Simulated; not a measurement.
# V_Cl (−1) in a 56-atom cell of Li2ZnCl4 (Fd-3m)

Wanted: the geometry of V_Cl at charge −1 in Li2ZnCl4 (Fd-3m), and the states that it brings. We take a cell of 56 host atoms with 1 Cl taken out.

Program: an electronic-structure code. Level of theory: plane-wave PAW DFT, PBEsol; relaxation and single points of a defect supercell at fixed charge in a uniform background. Results are calculated unless marked as measured.

### Step 1. Starting point

The cell holds 55 atoms: 16 Li, 8 Zn and 31 Cl. Cell: a = 10.231 Å, b = 10.231 Å, c = 10.231 Å, α = 90.0°, β = 90.0°, γ = 90.0°. It derives from Li2ZnCl4 (space group Fd-3m). Nearest the centre at fractional (0.378, 0.622, 0.622): Zn22 at 2.27 Å, Li12 at 2.52 Å, Li6 at 2.52 Å, Li1 at 2.52 Å, Cl50 at 3.52 Å, Cl55 at 3.52 Å, Cl32 at 3.52 Å, Cl47 at 3.62 Å. The cell carries charge −1.

Known beforehand: the electronic dielectric constant, 3.24, and the static one, 8.06, computed on the host (DFPT, PBEsol).

The cell's shortest repeat is 10.2 Å.

### Step 2. Relaxing the atoms, PBEsol

Each atom starts 0.05 Å or so off its site in a random direction: a symmetric start keeps its symmetry, and would miss off-centre moves and Jahn–Teller distortions. Forces are taken at the zone centre alone. The cell holds 1 electron more than the neutral one, with a uniform background that keeps it neutral on the whole.

Input file qm1.relax/input.yaml:

```yaml
crystal:
  lattice:
    - [10.2311792, 0.0, 0.0]
    - [0.0, 10.2311792, 0.0]
    - [0.0, 0.0, 10.2311792]
  atoms:
    - { symbol: Li, position: [0.375, 0.375, 0.625] }
    - { symbol: Li, position: [0.375, 0.875, 0.125] }
    - { symbol: Li, position: [0.875, 0.375, 0.125] }
    - { symbol: Li, position: [0.875, 0.875, 0.625] }
    - { symbol: Li, position: [0.375, 0.125, 0.875] }
    - { symbol: Li, position: [0.375, 0.625, 0.375] }
    - { symbol: Li, position: [0.875, 0.125, 0.375] }
    - { symbol: Li, position: [0.875, 0.625, 0.875] }
    - { symbol: Li, position: [0.125, 0.125, 0.625] }
    - { symbol: Li, position: [0.125, 0.625, 0.125] }
    - { symbol: Li, position: [0.625, 0.125, 0.125] }
    - { symbol: Li, position: [0.625, 0.625, 0.625] }
    - { symbol: Li, position: [0.125, 0.375, 0.875] }
    - { symbol: Li, position: [0.125, 0.875, 0.375] }
    - { symbol: Li, position: [0.625, 0.375, 0.375] }
    - { symbol: Li, position: [0.625, 0.875, 0.875] }
    - { symbol: Zn, position: [0.0, 0.0, 0.0] }
    - { symbol: Zn, position: [0.0, 0.5, 0.5] }
    - { symbol: Zn, position: [0.5, 0.0, 0.5] }
    - { symbol: Zn, position: [0.5, 0.5, 0.0] }
    - { symbol: Zn, position: [0.25, 0.25, 0.25] }
    - { symbol: Zn, position: [0.25, 0.75, 0.75] }
    - { symbol: Zn, position: [0.75, 0.25, 0.75] }
    - { symbol: Zn, position: [0.75, 0.75, 0.25] }
    - { symbol: Cl, position: [0.37836869, 0.12163131, 0.12163131] }
    - { symbol: Cl, position: [0.37836869, 0.62163131, 0.62163131] }
    - { symbol: Cl, position: [0.87836869, 0.12163131, 0.62163131] }
    - { symbol: Cl, position: [0.87836869, 0.62163131, 0.12163131] }
    - { symbol: Cl, position: [0.37163131, 0.37163131, 0.87163131] }
    - { symbol: Cl, position: [0.37163131, 0.87163131, 0.37163131] }
    - { symbol: Cl, position: [0.87163131, 0.37163131, 0.37163131] }
    - { symbol: Cl, position: [0.87163131, 0.87163131, 0.87163131] }
    - { symbol: Cl, position: [0.37836869, 0.37836869, 0.37836869] }
    - { symbol: Cl, position: [0.37836869, 0.87836869, 0.87836869] }
    - { symbol: Cl, position: [0.87836869, 0.37836869, 0.87836869] }
    - { symbol: Cl, position: [0.87836869, 0.87836869, 0.37836869] }
    - { symbol: Cl, position: [0.37163131, 0.12836869, 0.62836869] }
    - { symbol: Cl, position: [0.37163131, 0.62836869, 0.12836869] }
    - { symbol: Cl, position: [0.87163131, 0.12836869, 0.12836869] }
    - { symbol: Cl, position: [0.87163131, 0.62836869, 0.62836869] }
    - { symbol: Cl, position: [0.12836869, 0.37163131, 0.62836869] }
    - { symbol: Cl, position: [0.12836869, 0.87163131, 0.12836869] }
    - { symbol: Cl, position: [0.62836869, 0.37163131, 0.12836869] }
    - { symbol: Cl, position: [0.62836869, 0.87163131, 0.62836869] }
    - { symbol: Cl, position: [0.12836869, 0.12836869, 0.87163131] }
    - { symbol: Cl, position: [0.12836869, 0.62836869, 0.37163131] }
    - { symbol: Cl, position: [0.62836869, 0.12836869, 0.37163131] }
    - { symbol: Cl, position: [0.62836869, 0.62836869, 0.87163131] }
    - { symbol: Cl, position: [0.12163131, 0.37836869, 0.12163131] }
    - { symbol: Cl, position: [0.12163131, 0.87836869, 0.62163131] }
    - { symbol: Cl, position: [0.62163131, 0.37836869, 0.62163131] }
    - { symbol: Cl, position: [0.62163131, 0.87836869, 0.12163131] }
    - { symbol: Cl, position: [0.12163131, 0.12163131, 0.37836869] }
    - { symbol: Cl, position: [0.12163131, 0.62163131, 0.87836869] }
    - { symbol: Cl, position: [0.62163131, 0.12163131, 0.87836869] }
    - { symbol: Cl, position: [0.62163131, 0.62163131, 0.37836869] }
  supercell: [1, 1, 1]
  defects: [{ vacancy: 25 }]
total_charge: -1
basis:
  ecutwfc: 420
  xc_grid: 2
hamiltonian:
  xc: pbesol
kpoints:
  mp_grid: { grid: [1, 1, 1] }
scf:
  occupations: { method: fixed }
  max_iter: 80
output:
  forces: true
  charged_corrections: { epsilon: 3.24, static_epsilon: 8.06 }
relax:
  f_tol: 0.02
  max_steps: 80
  random_displacement: { amplitude: 0.05, seed: 1551 }
checkpoint:
  write: "../qm1.relax.run"
  compress: false
  write_wavefunctions: true
  write_every: 100000
```

Launch:

```bash
$ dft run input.yaml --threads 4 --pin off --max-ram 6594MiB --backend cpu --events-out ev --progress --plain --runs-dir out
```

Numbers of over 12 decimals in the logs are rounded to 6 here.

Output:

```text
[... repeated set-up lines and file paths are left out, and long positions are rounded to six places ...]
Engine: dft, aarch64-unknown-linux-gnu
Pseudopotentials: kind: paw
Pseudopotential: Li, paw, valence charge 3, recommended cutoff 420 eV (normal), Li.paw
Pseudopotential: Zn, paw, valence charge 12, recommended cutoff 420 eV (normal), Zn.paw
Pseudopotential: Cl, paw, valence charge 7, recommended cutoff 420 eV (normal), Cl.paw
Functional definition: PBEsol
  exchange = pbesol_x
  correlation = pbesol_c
Crystal: 55 atoms, lattice volume = 1070.969 Å³
Basis set: ecut = 420 eV, 20863 PW (Γ), exchange–correlation on 144×144×144 points (8 copies of the dense FFT grid, shifted against one another)
Bands: 236, of which v1, the nominal top of the filled ones, is band 181 counted from 1 (180 counted from 0)
Symmetry: 1 space group operations
k-points: 1
Non-local potential: Li, projectors of the file, l = 0: 3, l = 1: 2, l = 2: 1
Non-local potential: Zn, projectors of the file, l = 0: 2, l = 1: 2, l = 2: 3, l = 3: 1
Non-local potential: Cl, projectors of the file, l = 0: 2, l = 1: 2, l = 2: 2
PAW form: soft (Blöchl's): semilocal exchange-correlation on the pseudo side does not see the compensation charge
PAW frozen core: Zn, regenerated for the run's functional, and the local potential with it (the file was generated under x = pbe(κ = 0.804, μ = 0.219515), c = pbe(β = 0.066725))
PAW frozen core: Cl, regenerated for the run's functional, and the local potential with it (the file was generated under x = pbe(κ = 0.804, μ = 0.219515), c = pbe(β = 0.066725))
PAW one-centre angular grid: Li, 110 points (default); XC on 64 Gauss nodes
PAW one-centre angular grid: Zn, 590 points (default); XC on 64 Gauss nodes
PAW one-centre angular grid: Cl, 110 points (default); XC on 64 Gauss nodes
Initial density: superposition of atomic densities (neutral atoms scaled as one to the charged cell's electrons: chi_scale 0, normalization atom), corrected by the library's trained network
Initial wavefunctions: pseudopotential atomic-orbital guess
Functional: x = pbesol(κ = 0.804, μ = 0.123457), c = pbesol(β = 0.046)
SCF iter   1: F=—  HF=-62457.012730 eV  |F-HF|=—  |Δ(HF+E_count)|=         —  Δρ=1.30e-2  dr2=5.05e0  ethr=1.77e-3  ⟨swp⟩=5.0  Hψ=756  notcnv=0  defer=53
preconditioner: auto → Resta (q_TF=auto, 2.277 Å⁻¹)  ε∞=3.6  [insulator: Δε(μ)=1.380 eV  Ē_g=12.706 eV  n_scr=202 (ndim 8)  ℏωp=20.6 eV  f_vac=0.024  ε∞_Penn≈3.6]
SCF iter   2: F=—  HF=-62455.889259 eV  |F-HF|=—  |Δ(HF+E_count)|=    1.12e0  Δρ=4.22e-3  dr2=6.13e-1  ethr=1.40e-3  ⟨swp⟩=2.0  Hψ=380  notcnv=0  defer=53
SCF iter   3: F=—  HF=-62455.756683 eV  |F-HF|=—  |Δ(HF+E_count)|=   1.33e-1  Δρ=3.46e-3  dr2=1.38e-1  ethr=1.69e-4  ⟨swp⟩=3.0  Hψ=381  notcnv=0  defer=53
SCF iter   4: F=—  HF=-62455.717594 eV  |F-HF|=—  |Δ(HF+E_count)|=   3.91e-2  Δρ=1.21e-3  dr2=3.23e-2  ethr=3.81e-5  ⟨swp⟩=2.0  Hψ=325  notcnv=0  defer=53
SCF iter   5: F=—  HF=-62455.714100 eV  |F-HF|=—  |Δ(HF+E_count)|=   3.49e-3  Δρ=4.41e-4  dr2=7.04e-3  ethr=8.92e-6  ⟨swp⟩=3.0  Hψ=325  notcnv=0  defer=53
SCF iter   6: F=—  HF=-62455.716387 eV  |F-HF|=—  |Δ(HF+E_count)|=   2.29e-3  Δρ=3.32e-4  dr2=3.29e-3  ethr=1.95e-6  ⟨swp⟩=2.0  Hψ=373  notcnv=0  defer=51
SCF iter   7: F=—  HF=-62455.715762 eV  |F-HF|=—  |Δ(HF+E_count)|=   6.25e-4  Δρ=9.95e-5  dr2=3.20e-4  ethr=9.10e-7  ⟨swp⟩=2.0  Hψ=288  notcnv=0  defer=51
SCF iter   8: F=—  HF=-62455.715739 eV  |F-HF|=—  |Δ(HF+E_count)|=   2.29e-5  Δρ=3.98e-5  dr2=3.48e-5  ethr=8.83e-8  ⟨swp⟩=2.0  Hψ=286  notcnv=0  defer=51
SCF iter   9: F=-62455.715743 eV  HF=-62455.715743 eV  |F-HF|=8.01e-8  |Δ(HF+E_count)|=   3.42e-6  Δρ=1.56e-5  dr2=3.26e-6  ethr=2.76e-9  ⟨swp⟩=4.0  Hψ=682  notcnv=0
SCF 1 converged in 9 iterations: F = -62455.715743 eV  dr2 = 3.26e-6
  greatest PAW one-centre occupation: 1.000 electrons in one spin orbital (limit 2), on the Li atom at site 3 (counted from 0), in its partial waves of l = 0
relax step   1: F+E_penalty+E_count = -62455.71574289 eV  Δ(F+E_penalty+E_count) = +0.000e0 eV  max|allowed force component| = 9.260e-1 eV/Å  Δτ_max = 0.0000 Å  (9 SCF iters, dr2 threshold 1.00e-5 eV, accepted)
[... the SCF cycles and remarks between the steps are left out from here to the last step ...]
relax step   2: F+E_penalty+E_count = -62456.20663824 eV  Δ(F+E_penalty+E_count) = -4.909e-1 eV  max|allowed force component| = 8.221e-1 eV/Å  Δτ_max = 0.1932 Å  (6 SCF iters, dr2 threshold 5.36e-5 eV, accepted)
relax step   3: F+E_penalty+E_count = -62456.60401436 eV  Δ(F+E_penalty+E_count) = -3.974e-1 eV  max|allowed force component| = 6.225e-1 eV/Å  Δτ_max = 0.1947 Å  (6 SCF iters, dr2 threshold 4.22e-5 eV, accepted)
relax step   4: F+E_penalty+E_count = -62456.89315999 eV  Δ(F+E_penalty+E_count) = -2.891e-1 eV  max|allowed force component| = 4.747e-1 eV/Å  Δτ_max = 0.1950 Å  (6 SCF iters, dr2 threshold 1.00e-4 eV, accepted)
relax step   5: F+E_penalty+E_count = -62457.08526969 eV  Δ(F+E_penalty+E_count) = -1.921e-1 eV  max|allowed force component| = 3.239e-1 eV/Å  Δτ_max = 0.1977 Å  (6 SCF iters, dr2 threshold 1.00e-4 eV, accepted)
relax step   6: F+E_penalty+E_count = -62457.18937337 eV  Δ(F+E_penalty+E_count) = -1.041e-1 eV  max|allowed force component| = 1.905e-1 eV/Å  Δτ_max = 0.1949 Å  (6 SCF iters, dr2 threshold 4.88e-5 eV, accepted)
relax step   7: F+E_penalty+E_count = -62457.24303173 eV  Δ(F+E_penalty+E_count) = -5.366e-2 eV  max|allowed force component| = 7.553e-2 eV/Å  Δτ_max = 0.1949 Å  (6 SCF iters, dr2 threshold 1.25e-5 eV, accepted)
relax step   8: F+E_penalty+E_count = -62457.25395533 eV  Δ(F+E_penalty+E_count) = -1.092e-2 eV  max|allowed force component| = 2.178e-2 eV/Å  Δτ_max = 0.1260 Å  (7 SCF iters, dr2 threshold 8.97e-7 eV, accepted)
relax step   9: F+E_penalty+E_count = -62457.25395235 eV  Δ(F+E_penalty+E_count) = +2.987e-6 eV  max|allowed force component| = 2.022e-2 eV/Å  Δτ_max = 0.0226 Å  (7 SCF iters, rejected (line search))
relax step  10: F+E_penalty+E_count = -62457.25395582 eV  Δ(F+E_penalty+E_count) = -4.894e-7 eV  max|allowed force component| = 2.174e-2 eV/Å  Δτ_max = 0.0000 Å  (7 SCF iters, accepted)
relax step  11: F+E_penalty+E_count = -62457.25395174 eV  Δ(F+E_penalty+E_count) = +4.079e-6 eV  max|allowed force component| = 2.021e-2 eV/Å  Δτ_max = 0.0225 Å  (7 SCF iters, rejected (line search))
SCF iter   1: F=—  HF=-62457.255342 eV  |F-HF|=—  |Δ(HF+E_count)|=         —  Δρ=7.97e-4  dr2=4.05e-3  ethr=1.02e-5  ⟨swp⟩=5.0  Hψ=399  notcnv=0  defer=53
SCF iter   2: F=—  HF=-62457.253919 eV  |F-HF|=—  |Δ(HF+E_count)|=   1.42e-3  Δρ=3.46e-4  dr2=5.87e-4  ethr=1.12e-6  ⟨swp⟩=2.0  Hψ=375  notcnv=0  defer=53
SCF iter   3: F=—  HF=-62457.253699 eV  |F-HF|=—  |Δ(HF+E_count)|=   2.20e-4  Δρ=6.93e-5  dr2=3.46e-5  ethr=1.62e-7  ⟨swp⟩=2.0  Hψ=323  notcnv=0  defer=48
SCF iter   4: F=—  HF=-62457.254852 eV  |F-HF|=—  |Δ(HF+E_count)|=   1.15e-3  Δρ=3.60e-5  dr2=9.52e-6  ethr=9.56e-9  ⟨swp⟩=2.0  Hψ=370  notcnv=0  defer=47
SCF iter   5: F=—  HF=-62457.254852 eV  |F-HF|=—  |Δ(HF+E_count)|=   3.06e-7  Δρ=1.46e-5  dr2=2.12e-6  ethr=2.63e-9  ⟨swp⟩=2.0  Hψ=281  notcnv=0  defer=47
SCF iter   6: F=—  HF=-62457.254853 eV  |F-HF|=—  |Δ(HF+E_count)|=   1.23e-7  Δρ=3.76e-6  dr2=1.54e-7  ethr=5.85e-10  ⟨swp⟩=2.0  Hψ=281  notcnv=0  defer=47
SCF iter   7: F=-62457.254853 eV  HF=-62457.254853 eV  |F-HF|=5.44e-9  |Δ(HF+E_count)|=   1.22e-8  Δρ=8.21e-7  dr2=8.01e-9  ethr=2.76e-11  ⟨swp⟩=4.0  Hψ=692  notcnv=0
SCF 12 converged in 7 iterations: F = -62457.254853 eV  dr2 = 8.01e-9
relax step  12: F+E_penalty+E_count = -62457.25485251 eV  Δ(F+E_penalty+E_count) = -8.967e-4 eV  max|allowed force component| = 1.217e-2 eV/Å  Δτ_max = 0.0108 Å  (7 SCF iters, accepted)
NSCF: frozen V_eff on 1 k-points
the band table was solved once a step of the walk had ended and its energy, with any forces and stress, was formed, with the checks that follow a solve (1136 applications of the Hamiltonian). They found nothing against the state; [...]
SCF converged after 7 iterations
Free energy (F): -62457.254853 eV
Harris-Foulkes:  -62457.254853 eV  (|F-HF|=5.44e-9)
Internal energy: -62457.254853 eV  (E = F + TS)
E sigma→0 (E₀):  -62457.254853 eV
Fermi energy:    3.710052 eV
--- Per-component energies (eV) ---
  E_band       = -2131.392015
  E_kinetic    = 6402.900635
  E_local      = -26305.811129  (includes V_loc(G=0)·N_el)
  E_nonlocal   = 5316.696552
  E_hartree    = 10088.523955
  E_xc         = -4545.103991
  E_vxc        = -4409.712147  (∫ρ·V_xc dr)
  E_paw        = -34561.302628  (= ΣΔE_a)
  E_vpaw       = -3312.512910  (= ΣTr[D̂ρ^β])
  E_aug_tail   = 0.000101  (compensation charges beyond the density's cutoff)
  E_ewald      = -18861.968582
  E_core_change = 8.810235  (= ΣΔE_core)
  E_smearing   = -0.000000  (= −TS)
  E_closure    = -0.000000  (closes the sum)
  E_deformation_potential = -10.577321  (in the stress; not in F)
  Σ components = -62457.254853   (vs F -62457.254853, Δ=0.00e0)
--- Forces (eV/Å), atoms counted from 1 ---
  atom   1  Li     0.00208597    -0.00562645    -0.00234567
  atom   2  Li    -0.00073040     0.00177916     0.00023883
  [... 3 atoms left out ...]
  atom   6  Li     0.00305534    -0.00423658    -0.01216917
  [... 5 atoms left out ...]
  atom  12  Li     0.00132313    -0.00161510    -0.00093118
  [... 9 atoms left out ...]
  atom  22  Zn     0.00341421    -0.00306451     0.00077146
  [... 5 atoms left out ...]
  atom  28  Cl     0.00243403     0.00137938     0.00081208
  [... 3 atoms left out ...]
  atom  32  Cl    -0.00164246     0.00092743     0.00168192
  [... 10 atoms left out ...]
  atom  43  Cl     0.00145306    -0.00142170    -0.00043546
  [... 3 atoms left out ...]
  atom  47  Cl    -0.00049258    -0.00131964    -0.00034758
  [... 2 atoms left out ...]
  atom  50  Cl    -0.00196998     0.00148638     0.00150915
  [... 4 atoms left out ...]
  atom  55  Cl    -0.00066946     0.00198790     0.00156627
  max |Σ_I F_I| component: 3.52e-5 eV/Å
--- Charged-cell corrections in eV (Makov–Payne, q = -1.000 e, ε = 8.060) ---
  F (periodic)     = -62457.254853  (uncorrected; the corrections below are reported, never added to it)
  E_corr1          = +0.247723  (monopole, q²α_M/2εL)
  F Makov-Payne    = -62457.007130  (F + E_corr1; no measured alignment; for a localised charge, not one spread in a band: unchecked)
  no potential alignment in this run, which stands beside a crystal: run the host's input off dft write-host-input, and read the two finished runs by dft place-levels (neither reads a slab, a wire or a sheet, whose cell leaves a vacuum)
--- Band table (eV) ---
  k-point 0: bands = ["-41.0732", "-41.0714", "-41.0707", "-41.0702", [... 228 left out ...] "11.7171", "11.7655", "11.8225", "11.8236"]
--- Relaxed structure (12 steps of the walk, 10 accepted, 0 SCFs on fresh bases) ---
  F+E_penalty+E_count = -62457.25485251 eV   max|allowed force component| = 1.217e-2 eV/Å
  atoms:
    - { symbol: Li, position: [0.372560, 0.374518, 0.628055] }
    - { symbol: Li, position: [0.371558, 0.874653, 0.109376] }
    [... 3 atoms left out ...]
    - { symbol: Li, position: [0.372339, 0.628704, 0.375224] }
    [... 5 atoms left out ...]
    - { symbol: Li, position: [0.627180, 0.628274, 0.627820] }
    [... 9 atoms left out ...]
    - { symbol: Zn, position: [0.324190, 0.676676, 0.675574] }
    [... 5 atoms left out ...]
    - { symbol: Cl, position: [0.371404, 0.372581, 0.872142] }
    [... 3 atoms left out ...]
    - { symbol: Cl, position: [0.375809, 0.384450, 0.384078] }
    [... 10 atoms left out ...]
    - { symbol: Cl, position: [0.628359, 0.872511, 0.629036] }
    [... 3 atoms left out ...]
    - { symbol: Cl, position: [0.628320, 0.629399, 0.872124] }
    [... 2 atoms left out ...]
    - { symbol: Cl, position: [0.616545, 0.384407, 0.624672] }
    [... 4 atoms left out ...]
    - { symbol: Cl, position: [0.616503, 0.625081, 0.384066] }
```

The job ended after 54 s (4 threads of Arm Neoverse V2, shared host; peak memory 1.1 GiB; 3.4 min of CPU time).

Step by step:

| step | energy less that of the first step (eV) | largest force component (eV/Å) |
| --- | --- | --- |
| 1 | 0.0000 | 0.9260 |
| 2 | -0.4909 | 0.8221 |
| 3 | -0.8883 | 0.6225 |
| 4 | -1.1774 | 0.4747 |
| 5 | -1.3695 | 0.3239 |
| 6 | -1.4736 | 0.1905 |
| 7 | -1.5273 | 0.0755 |
| 8 | -1.5382 | 0.0218 |
| 9 | -1.5382 | 0.0202 |
| 10 | -1.5382 | 0.0217 |
| 11 | -1.5382 | 0.0202 |
| 12 | -1.5391 | 0.0122 |

Relaxation steps 9, 11 were tried and not accepted.

The atoms that moved most (Å, from the sites as typed, ahead of the random displacement, the mean shift of all atoms taken out):

| atom | dx | dy | dz | length |
| --- | --- | --- | --- | --- |
| Zn22 | 0.755 | -0.755 | -0.763 | 1.312 |
| Li4 | 0.162 | -0.006 | 0.043 | 0.168 |
| Li10 | 0.009 | 0.039 | -0.162 | 0.167 |
| Li2 | -0.040 | -0.008 | -0.161 | 0.166 |
| Li5 | -0.041 | -0.160 | -0.004 | 0.165 |
| Li9 | 0.008 | -0.160 | 0.038 | 0.165 |
| Li8 | 0.158 | 0.039 | -0.002 | 0.162 |
| Li16 | -0.131 | 0.018 | 0.018 | 0.134 |

The largest force component ends at 0.0122 eV/Å, within the tolerance of 0.02 eV/Å. The energy fell by 1.54 eV, counted from the randomly displaced start.

The atoms nearest to the centre after the run:

| atom | distance (Å) |
| --- | --- |
| Zn22 | 0.964 |
| Li6 | 2.523 |
| Li1 | 2.530 |
| Li12 | 2.547 |
| Cl32 | 3.435 |
| Cl50 | 3.439 |
| Cl55 | 3.442 |
| Cl40 | 3.612 |
| Cl28 | 3.615 |
| Cl45 | 3.615 |
| Cl47 | 3.621 |
| Cl29 | 3.622 |
| Cl43 | 3.624 |

(Continued in part 2 of 2.)

[Logs are printed without paths, hosts, clocks, repeated set-up lines and the standing remarks that a program may print on its own settings, such as how far it seeks lower states.]

[Hosts, paths, dates, database ids (printed as entryN), source tags and the programs' standing remarks are cut or masked in the printed files.]

[A defect's name tells the site on which it was built; relaxed atoms can leave that site.]

[For some hosts the program warned that the k-mesh of the response run may be too coarse for force constants and the static dielectric constant; such warnings are not shown here.]
